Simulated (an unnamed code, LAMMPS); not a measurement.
# Aqueous Cs+ and Br-, 21.3 mol of salt per kg of water at 360 K (98 atoms): support functions against a reference

Aim: test how closely localised support functions follow the reference on aqueous Cs+ and Br-, 21.3 mol of salt per kg of water at 360 K (98 atoms), and at what cost. A setting counts as converged where the r.m.s. difference of forces stays under 1 % of the r.m.s. force.

Method: Kohn-Sham DFT, PBE+D4, PAW (set soft_2), plane waves, in the unnamed code.

### 1. The starting structure

The cell holds 98 atoms: 26 O, 52 H, 10 Cs and 10 Br. Cell: a = 11.559 Å, b = 11.559 Å, c = 11.559 Å, α = 90.0°, β = 90.0°, γ = 90.0°. 26 H2O, 10 Cs+, 10 Br- placed at random, at 2.79 g/cm³; overlaps pushed apart, then 10 ps at 420 K with Joung-Cheatham ions (J. Phys. Chem. B 112, 9020 (2008)); SPC/E water (Berendsen, Grigera and Straatsma, J. Phys. Chem. 91, 6269 (1987)). Snapshot after 20 ps at 360 K and fixed volume.

What the set-up can't give: The network of contacts between molecules at the start is that of the classical potential that made the cell, and needn't be the one that DFT or experiment would give. The concentration wasn't checked against solubility and may exceed it. The density was typed from a rule of thumb and may lie off the real one at this temperature. The Brillouin zone is sampled at Γ only, in a cell whose shortest periodic width is 12 Å. The levels lack spin–orbit coupling, which is large for the heavy elements here.

### 2. How the cell was made

A classical potential makes the cell.

This step: classical MD, Joung-Cheatham ions (J. Phys. Chem. B 112, 9020 (2008)); SPC/E water (Berendsen, Grigera and Straatsma, J. Phys. Chem. 91, 6269 (1987)) (LAMMPS 22 Jul 2025 - Update 4).

Input file in.lmp:

```
# aqueous Cs+ and Br-, 21.3 mol of salt per kg of water
units real
atom_style full
boundary p p p
bond_style harmonic
angle_style harmonic
dihedral_style opls
improper_style harmonic
special_bonds lj 0 0 0.5 coul 0 0 0.75
read_data data.lmp
neigh_modify delay 0 every 1 check yes one 4000
comm_modify cutoff 12.0
timestep 0.5
thermo_style custom step time temp pe press density
thermo_modify norm yes
# push overlapping molecules apart
pair_style soft 2.6
pair_coeff * * 0.0
variable a equal ramp(1,60)
fix ad all adapt 1 pair soft a * * v_a
velocity all create 420 675471 mom yes dist gaussian
fix lim all nve/limit 0.03
fix lan all langevin 420 420 50 675472 zero yes
thermo 1000
run 3000 post no
unfix ad
pair_style lj/cut/coul/long 9.0
pair_modify mix arithmetic tail yes
pair_coeff 1 1 0.1553 3.1660   # O
pair_coeff 2 2 0.0000 1.0000   # H
pair_coeff 3 3 0.0899 3.6010   # Cs
pair_coeff 4 4 0.0270 4.9017   # Br
kspace_style pppm 1.0e-4
thermo 100
# [... 17 lines left out ...]
compute msd all msd com yes
thermo 5000
fix md all nvt temp 360 360 100
run 20000 post no
print "== T360: mean square displacement over the hold $(c_msd[4]:%.2f) A^2"
unfix md
uncompute msd
write_dump all custom T360.dump id type xs ys zs modify sort id
```

Command:

```
> lmp -in in.lmp -log none -nocite
```

Numbers of over 12 decimals in the logs are rounded to 6 here.

Output:

```text
LAMMPS (22 Jul 2025 - Update 4)
Reading data file ...
  orthogonal box = (0 0 0) to (11.55863 11.55863 11.55863)
  98 atoms
  orthogonal box = (0 0 0) to (11.55863 11.55863 11.55863)
  52 bonds
  26 angles
   Step          Time           Temp          PotEng         Press         Density
         0   0              420            0.020438318    4062.2878      2.7920024
      1000   500            409.42181      0.67209565     14953.494      2.7920024
      2000   1000           456.71265      0.52135072     16647.679      2.7920024
      3000   1500           447.03746      0.44711029     1801.6803      2.7920024
3000 steps with 98 atoms
PPPM initialization ...
  G vector (1/distance) = 0.31029189
  grid = 8 8 8
  estimated relative force accuracy = 4.7732328e-05
   Step          Time           Temp          PotEng         Press         Density
      3000   1500           447.03746      6.2716837      251835.4       2.7920024
[... 13 lines left out ...]
      2000   1000           439.8943      -17.546611      10432.189      2.7920024
2000 steps with 98 atoms
   Step          Time           Temp          PotEng         Press         Density
      2000   1000           600.98235     -18.108832      23890.823      2.7920024
[... 5 lines left out ...]
10000 steps with 98 atoms
   Step          Time           Temp          PotEng         Press         Density
[... 4 lines left out ...]
5000 steps with 98 atoms
   Step          Time           Temp          PotEng         Press         Density
[... 2 lines left out ...]
     25000   24000          369.07616     -18.399434      6526.074       2.7920024
     30000   29000          359.15821     -18.402433      5135.9445      2.7920024
     35000   34000          358.0153      -18.322259      4509.5013      2.7920024
     37000   36000          380.87494     -18.278343      4306.6062      2.7920024
20000 steps with 98 atoms
== T360: mean square displacement over the hold 14.02 A^2
```

The input also reads data.lmp (atoms, bonds and types; not printed here).

### 3. Plane-wave single point

The first run uses the default basis; a harder plane-wave run follows as the reference for the support functions.

Input file input.yaml:

```yaml
crystal:
  lattice:
    - [11.55863, 0.0, 0.0]
    - [0.0, 11.55863, 0.0]
    - [0.0, 0.0, 11.55863]
  atoms:
    - { symbol: O, position: [0.84804, 0.38049, 0.27332] }
    - { symbol: H, position: [0.78801, 0.32285, 0.29697] }
    - { symbol: H, position: [0.85925, 0.37692, 0.18761] }
    - { symbol: O, position: [0.7957, 0.14086, 0.98807] }
    - { symbol: H, position: [0.821, 0.2235, 0.9842] }
    - { symbol: H, position: [0.73387, 0.13241, 0.048] }
    - { symbol: O, position: [0.3589, 0.74031, 0.36613] }
    - { symbol: H, position: [0.38896, 0.74365, 0.44719] }
    - { symbol: H, position: [0.41921, 0.70608, 0.3144] }
    - { symbol: O, position: [0.25223, 0.2646, 0.80592] }
    - { symbol: H, position: [0.18512, 0.24098, 0.75669] }
    - { symbol: H, position: [0.28805, 0.19434, 0.84148] }
    - { symbol: O, position: [0.30058, 0.42225, 0.96827] }
    - { symbol: H, position: [0.31891, 0.49511, 0.92537] }
    - { symbol: H, position: [0.25523, 0.36927, 0.91707] }
    - { symbol: O, position: [0.49096, 0.80375, 0.12208] }
    - { symbol: H, position: [0.47048, 0.77514, 0.04304] }
    - { symbol: H, position: [0.52189, 0.73823, 0.16935] }
    - { symbol: O, position: [0.22976, 0.87515, 0.7228] }
    - { symbol: H, position: [0.29794, 0.88906, 0.67138] }
    - { symbol: H, position: [0.25202, 0.82048, 0.78605] }
    - { symbol: O, position: [0.09171, 0.13036, 0.07512] }
    - { symbol: H, position: [0.08207, 0.20614, 0.03452] }
    - { symbol: H, position: [0.17598, 0.113, 0.08417] }
    - { symbol: O, position: [0.10517, 0.48709, 0.80486] }
    - { symbol: H, position: [0.16858, 0.54397, 0.82] }
    - { symbol: H, position: [0.06475, 0.46854, 0.87907] }
    - { symbol: O, position: [0.5815, 0.56541, 0.93142] }
    - { symbol: H, position: [0.50515, 0.60603, 0.93409] }
    - { symbol: H, position: [0.57957, 0.50439, 0.87012] }
    - { symbol: O, position: [0.53285, 0.20576, 0.87868] }
    - { symbol: H, position: [0.46566, 0.15332, 0.8935] }
    - { symbol: H, position: [0.5311, 0.23232, 0.79637] }
    - { symbol: O, position: [0.70619, 0.6426, 0.45814] }
    - { symbol: H, position: [0.75954, 0.5775, 0.47816] }
    - { symbol: H, position: [0.64849, 0.61563, 0.39959] }
    - { symbol: O, position: [0.34034, 0.39879, 0.34006] }
    - { symbol: H, position: [0.41832, 0.42607, 0.36574] }
    - { symbol: H, position: [0.32989, 0.31593, 0.36264] }
    - { symbol: O, position: [0.86558, 0.83178, 0.42989] }
    - { symbol: H, position: [0.80907, 0.76809, 0.44518] }
    - { symbol: H, position: [0.91423, 0.81133, 0.36133] }
    - { symbol: O, position: [0.57184, 0.93115, 0.84295] }
    - { symbol: H, position: [0.5258, 0.98108, 0.89654] }
    - { symbol: H, position: [0.56354, 0.96044, 0.76197] }
    - { symbol: O, position: [0.74548, 0.89316, 0.09149] }
    - { symbol: H, position: [0.75958, 0.92637, 0.01286] }
    - { symbol: H, position: [0.66235, 0.90401, 0.11289] }
    - { symbol: O, position: [0.89026, 0.28227, 0.5037] }
    - { symbol: H, position: [0.87899, 0.3456, 0.44585] }
    - { symbol: H, position: [0.94594, 0.22402, 0.4722] }
    - { symbol: O, position: [0.35378, 0.42393, 0.6254] }
    - { symbol: H, position: [0.43865, 0.40773, 0.62985] }
    - { symbol: H, position: [0.31073, 0.3652, 0.67211] }
    - { symbol: O, position: [0.84866, 0.14104, 0.76548] }
    - { symbol: H, position: [0.84737, 0.06113, 0.73233] }
    - { symbol: H, position: [0.82643, 0.13796, 0.84903] }
    - { symbol: O, position: [0.08525, 0.17985, 0.67011] }
    - { symbol: H, position: [0.0049, 0.16211, 0.69682] }
    - { symbol: H, position: [0.09661, 0.14871, 0.5902] }
    - { symbol: O, position: [0.80303, 0.95151, 0.64366] }
    - { symbol: H, position: [0.80585, 0.92519, 0.56129] }
    - { symbol: H, position: [0.82702, 0.88656, 0.69553] }
    - { symbol: O, position: [0.38933, 0.65897, 0.61217] }
    - { symbol: H, position: [0.36702, 0.65495, 0.69566] }
    - { symbol: H, position: [0.40812, 0.57954, 0.58349] }
    - { symbol: O, position: [0.3572, 0.178, 0.50854] }
    - { symbol: H, position: [0.27589, 0.15717, 0.48755] }
    - { symbol: H, position: [0.39253, 0.11367, 0.55435] }
    - { symbol: O, position: [0.94817, 0.53834, 0.46048] }
    - { symbol: H, position: [0.92913, 0.54302, 0.37622] }
    - { symbol: H, position: [0.03409, 0.53803, 0.47065] }
    - { symbol: O, position: [0.18847, 0.54091, 0.48061] }
    - { symbol: H, position: [0.18409, 0.51004, 0.56131] }
    - { symbol: H, position: [0.25797, 0.50807, 0.4409] }
    - { symbol: O, position: [0.07956, 0.33924, 0.30422] }
    - { symbol: H, position: [0.99431, 0.34712, 0.31668] }
    - { symbol: H, position: [0.10197, 0.25589, 0.31006] }
    [... 14 atom lines left out ...]
    - { symbol: Br, position: [0.109, 0.08705, 0.42555] }
    - { symbol: Br, position: [0.31717, 0.68254, 0.90586] }
    - { symbol: Br, position: [0.55675, 0.56033, 0.24852] }
    - { symbol: Br, position: [0.03032, 0.77294, 0.20495] }
    - { symbol: Br, position: [0.9257, 0.38395, 0.0042] }
    - { symbol: Br, position: [0.60458, 0.43007, 0.68207] }
kpoints:
  mp_grid: { grid: [1, 1, 1] }
hamiltonian:
  xc: pbe
  dispersion: d4
scf:
  occupations: { method: fixed }
output:
  forces: true
  stress: true
  populations: true
  dos:
    method: { smearing: { sigma: 0.1 } }
    de: 0.1
    projected: { site_lists: { Br: [Br], Cs: [Cs], H: [H], O: [O] } }
  eigenvalues: true
  write_density: true
  write_potential: true
  volumetric_format: npy
```

Command:

```
> dft run input.yaml --threads 8 --pin off --max-ram 15872MiB --backend cpu --events-out ev --progress --plain --runs-dir out
```

Output:

```text
Engine: dft, x86_64-unknown-linux-gnu
Pseudopotentials: kind: paw
Pseudopotential: O, paw, valence charge 6, recommended cutoff 420 eV (normal), O.paw
Pseudopotential: H, paw, valence charge 1, recommended cutoff 420 eV (normal), H.paw
Pseudopotential: Cs, paw, valence charge 9, recommended cutoff 420 eV (normal), Cs.paw
Pseudopotential: Br, paw, valence charge 7, recommended cutoff 420 eV (normal), Br.paw
[... 5 lines on functional and potentials left out ...]
Crystal: 98 atoms, lattice volume = 1544.255 Å³
Basis set: ecut = 420 eV, 30215 PW (Γ), exchange–correlation on 160×160×160 points (8 copies of the dense FFT grid, shifted against one another)
Bands: 282, of which v1, the nominal top of the filled ones, is band 184 counted from 1 (183 counted from 0)
Symmetry: 1 space group operations
Space group: P1 (ITA 1), of the structure as read, at distance tolerance 1.2e-4 Å
k-points: 1
[... 9 lines on functional and potentials left out ...]
Initial density: superposition of atomic densities (neutral atoms: chi_scale 0, normalization atom), corrected by the library's trained network
Initial wavefunctions: pseudopotential atomic-orbital guess
Functional: x = pbe(κ = 0.804, μ = 0.219515), c = pbe(β = 0.066725)
SCF iter   1: F=—  HF=-100165.907468 eV  |F-HF|=—  |Δ(HF+E_count)|=         —  Δρ=1.94e-3  dr2=8.05e-2  ethr=1.77e-3  ⟨swp⟩=5.0  Hψ=1031  notcnv=0  defer=95
preconditioner: auto → Resta (q_TF=auto, 2.148 Å⁻¹)  ε∞=2.7  [insulator: Δε(μ)=4.053 eV  Ē_g=12.382 eV  n_scr=250 (ndim 8)  ℏωp=16.3 eV  f_vac=0.138  ε∞_Penn≈2.7]
SCF iter   2: F=—  HF=-100165.878129 eV  |F-HF|=—  |Δ(HF+E_count)|=   2.93e-2  Δρ=9.26e-4  dr2=1.63e-2  ethr=2.19e-5  ⟨swp⟩=3.0  Hψ=488  notcnv=0  defer=96
SCF iter   3: F=—  HF=-100165.868449 eV  |F-HF|=—  |Δ(HF+E_count)|=   9.68e-3  Δρ=4.23e-4  dr2=3.93e-3  ethr=4.43e-6  ⟨swp⟩=2.0  Hψ=346  notcnv=0  defer=96
SCF iter   4: F=—  HF=-100165.867896 eV  |F-HF|=—  |Δ(HF+E_count)|=   5.53e-4  Δρ=1.22e-4  dr2=3.39e-4  ethr=1.07e-6  ⟨swp⟩=2.0  Hψ=348  notcnv=0  defer=96
SCF iter   5: F=—  HF=-100165.867984 eV  |F-HF|=—  |Δ(HF+E_count)|=   8.76e-5  Δρ=5.14e-5  dr2=3.95e-5  ethr=9.22e-8  ⟨swp⟩=2.0  Hψ=348  notcnv=0  defer=96
SCF iter   6: F=—  HF=-100165.868303 eV  |F-HF|=—  |Δ(HF+E_count)|=   3.19e-4  Δρ=2.85e-5  dr2=9.52e-6  ethr=1.07e-8  ⟨swp⟩=2.0  Hψ=466  notcnv=0  defer=93
SCF iter   7: F=—  HF=-100165.868303 eV  |F-HF|=—  |Δ(HF+E_count)|=   2.39e-7  Δρ=5.28e-6  dr2=4.86e-7  ethr=2.59e-9  ⟨swp⟩=2.0  Hψ=372  notcnv=0  defer=93
SCF iter   8: F=-100165.868304 eV  HF=-100165.868304 eV  |F-HF|=3.18e-8  |Δ(HF+E_count)|=   5.79e-7  Δρ=1.78e-6  dr2=5.13e-8  ethr=2.72e-11  ⟨swp⟩=25.0  Hψ=3212  notcnv=0
SCF 1 converged in 8 iterations: F = -100165.868304 eV  dr2 = 5.13e-8
  greatest PAW one-centre occupation: 0.926 electrons in one spin orbital (limit 2), on the Cs atom at site 81 (counted from 0), in its partial waves of l = 0
SCF converged after 8 iterations
Free energy (F): -100165.868304 eV
Harris-Foulkes:  -100165.868304 eV  (|F-HF|=3.18e-8)
Internal energy: -100165.868304 eV  (E = F + TS)
E sigma→0 (E₀):  -100165.868304 eV
Fermi energy:    0.700579 eV
--- Per-component energies (eV) ---
  E_band       = -2392.631203
  E_kinetic    = 8039.994353
  E_local      = -20907.345900  (includes V_loc(G=0)·N_el)
  E_nonlocal   = 2344.273211
  E_hartree    = 7387.120164
  E_xc         = -6769.455906
  E_vxc        = -5343.761251  (∫ρ·V_xc dr)
  E_paw        = -77283.340941  (= ΣΔE_a)
  E_vpaw       = -1300.028287  (= ΣTr[D̂ρ^β])
  E_aug_tail   = 0.003981  (compensation charges beyond the density's cutoff)
  E_ewald      = -12971.160497
  E_disp       = -5.956768  (pairwise vdW)
  E_smearing   = -0.000000  (= −TS)
  E_closure    = -0.000000  (closes the sum)
  Σ components = -100165.868304   (vs F -100165.868304, Δ=0.00e0)
--- Forces (eV/Å), atoms counted from 1 ---
  atom   1  O     -0.46164123    -0.23500318     0.28426945
  atom   2  H      0.31454432     0.49567971    -0.89848219
  atom   3  H     -0.16488959    -0.26438180     0.50194325
  atom   4  O     -0.22096555    -0.01980928     0.57318685
  atom   5  H     -0.27836385    -0.41944146     0.62251782
  atom   6  H      0.48480499     0.55983656    -0.70070576
  atom   7  O      0.37628671    -0.08888694     0.26116434
  atom   8  H     -0.02619325    -0.39462888    -0.93578535
  atom   9  H     -0.31433104     0.00317696     0.99836047
  atom  10  O      0.29515731    -0.33601648     0.29114617
  atom  11  H      0.20792175    -0.44764600     0.20088564
  atom  12  H     -0.72918923     0.66196506    -0.55808137
  atom  13  O     -0.39582406     0.34197532    -0.23788458
  atom  14  H     -0.41481165    -0.92174134     0.16381030
[...]
atom  97  Br     0.31532473    -0.28511296     0.19889531
  atom  98  Br     0.10070413    -0.16334862     0.09762161
  max |Σ_I F_I| component: 7.62e-5 eV/Å
--- Stress (GPa, compression-positive) ---
        0.809417      -0.254649       0.991799
       -0.254649       1.002138       0.393948
        0.991799       0.393948      -0.226073
  P = ⅓ Tr σ = 0.5285 GPa (5.285 kbar)
--- Band table (eV) ---
  k-point 0: bands = ["-19.0442", "-18.8987", "-18.8319", "-18.8212", [... 266 levels ...], "10.2974", "10.3884", "10.4234", "10.4503", "10.5466", "10.5505", "10.5865", "10.6422", "10.6830", "10.7341", "10.7974", "10.8609"]
--- Löwdin populations: 98 sites ---
  site symbol       q [e]
     0      O      6.6898
     1      H      0.6292
     2      H      0.6432
[...]
97     Br      7.5645
  spilling = 0.008072 (of n_electrons = 368.000000)
```

Run time: 4.9 s. Hardware: 8 threads of Intel Xeon 6975P-C (Granite Rapids), shared host; peak memory 1.7 GiB.

Read from the output:

```yaml
free_energy: -100165.8683 eV
free_energy_per_atom: -1022.1007 eV/atom
scf_cycles: 8
pressure: 0.5285 GPa
r_m_s_force_component: 0.5109 eV/Å
longest_force: 1.602 eV/Å
fermi_energy: 0.7006 eV
spacing_of_highest_filled_and_lowest_empty_level: 3.967 eV
spilling_of_the_projection: 0.008072
```

The r.m.s. force component of 0.51 eV/Å sets the scale for the differences below.

### 4. Plane waves at 750 eV (750 eV)

A harder cutoff gives the support functions a reference with less basis error.

input.yaml, the sections that differ from step 3:

```yaml
output:
  forces: true
  eigenvalues: true
basis:
  ecutwfc: "750 eV"
# crystal, kpoints, hamiltonian, scf: as in step 3
```

Output:

```text
[...]
Crystal: 98 atoms, lattice volume = 1544.255 Å³
Basis set: ecut = 750 eV, 72359 PW (Γ), exchange–correlation on 216×216×216 points (8 copies of the dense FFT grid, shifted against one another)
Bands: 282, of which v1, the nominal top of the filled ones, is band 184 counted from 1 (183 counted from 0)
Symmetry: 1 space group operations
[...]
k-points: 1
[...]
SCF iter   1: F=—  HF=-100166.311866 eV  |F-HF|=—  |Δ(HF+E_count)|=         —  Δρ=2.16e-3  dr2=8.28e-2  ethr=1.77e-3  ⟨swp⟩=5.0  Hψ=1031  notcnv=0  defer=95
[...]
SCF iter   3: F=—  HF=-100166.273491 eV  |F-HF|=—  |Δ(HF+E_count)|=   9.31e-3  Δρ=4.51e-4  dr2=4.01e-3  ethr=4.58e-6  ⟨swp⟩=3.0  Hψ=351  notcnv=0  defer=27
automatic band count: iteration 3 solves 213 bands in place of 282: the levels show a gap, and the empty bands left out lie too high to hold charge; the band table lists the bands solved (type scf.n_extra_bands for more)
SCF iter   4: F=—  HF=-100166.272956 eV  |F-HF|=—  |Δ(HF+E_count)|=   5.36e-4  Δρ=1.22e-4  dr2=3.41e-4  ethr=1.09e-6  ⟨swp⟩=2.0  Hψ=350  notcnv=0  defer=27
[...]
SCF iter   8: F=-100166.274783 eV  HF=-100166.274783 eV  |F-HF|=3.62e-8  |Δ(HF+E_count)|=   5.94e-7  Δρ=1.66e-6  dr2=4.66e-8  ethr=2.72e-11  ⟨swp⟩=17.0  Hψ=1171  notcnv=0
SCF 1 converged in 8 iterations: F = -100166.274783 eV  dr2 = 4.66e-8
[...]
SCF converged after 8 iterations
Free energy (F): -100166.274783 eV
[...]
Internal energy: -100166.274783 eV  (E = F + TS)
E sigma→0 (E₀):  -100166.274783 eV
Fermi energy:    0.700298 eV
[...]
Σ components = -100166.274783   (vs F -100166.274783, Δ=0.00e0)
--- Forces (eV/Å), atoms counted from 1 ---
  atom   1  O     -0.46964783    -0.24704174     0.27137944
  atom   2  H      0.32706138     0.50737903    -0.90446642
  atom   3  H     -0.16746513    -0.26419179     0.52001338
  atom   4  O     -0.22751377    -0.00514825     0.58089718
[...]
atom  98  Br     0.09927956    -0.16363428     0.09743886
  max |Σ_I F_I| component: 7.26e-5 eV/Å
--- Band table (eV) ---
[...]
```

Elapsed: 5.3 s, on 8 threads; peak memory 3.6 GiB.

Forces differ from the reference by 9.4 meV/Å r.m.s., 1.8 % of their size, over a tolerance of 1 %; the energy by -4.1 meV/atom. This is the tighter run, so the reference isn't converged in this setting (nor is this run shown to be).

(Part 1 of 3 ends here.)

[Logs are printed without paths, hosts, clocks, repeated set-up lines and the standing remarks that a program may print on its own settings, such as how far it seeks lower states.]

[Hosts, paths, dates, database ids (printed as entryN), source tags and the programs' standing remarks are cut or masked in the printed files.]
